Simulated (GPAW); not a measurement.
Records of electronic-structure calculations.

```json
{"subject": "How the form of the self-energy moves the gap of MgTe (Fm-3m)", "lattice_ang": [[-0.0, 2.9724, 2.9724], [2.9724, 0.0, 2.9724], [2.9724, 2.9724, 0.0]], "atoms": [["Mg", 0.0, 0.0, 0.0], ["Te", 0.5, 0.5, 0.5]], "method": "DFT, LDA, plane waves, PAW (and 3 further levels or steps)", "program": "GPAW 26.7.0", "settings_of_one_run": "cutoff 450 eV, GPAW PAW setups 1.2.1 data release, 4×4×4 k-mesh, nbands 481", "cost": "6 runs, 18 min in all on 4 MPI ranks of Arm Neoverse V1, shared host (the runs of this entry)", "notes": "The cell and positions are those that the Materials Project relaxed with its own functionals (PBE, PBE+U or r2SCAN), kept fixed. This is not the form that MgTe usually takes at ambient conditions. Limits: no spin-orbit coupling. Bands and cutoff are finite, so the gap is not at the basis limit. The miss can reach some tenths of an eV and take either sign; the mesh is an error of its own. The program warns of a poor linear fit in the extrapolation of some level, so the extrapolated values are rough. The 4×4×4 mesh is coarse for this cell, which bears on the long-range parts of exchange and screening.", "results": {"g0w0_godby_needs_plasmon_pole": "1.134 eV", "one_shot_hse06": "1.080 eV", "g0w0_extrapolated_in_the_cutoff": "1.236 eV", "one_shot_hartree_fock": "5.741 eV", "g0w0_full_frequency_hilbert_transform": "1.179 eV", "known_limits": "not at the basis limit; no spin-orbit coupling; coarse k mesh"}}
```

[Paths, hosts, dates, memory and timing lines, banners, echoed tables and standing remarks are left out of the program output.]

[Logs are printed without paths, hosts, clocks, repeated set-up lines and the standing remarks that a program may print on its own settings, such as how far it seeks lower states.]

[Runs of the session that timed out or met a known fault of the program may be left out.]

[Hosts, paths, dates, database ids (printed as entryN), source tags and the programs' standing remarks are cut or masked in the printed files.]
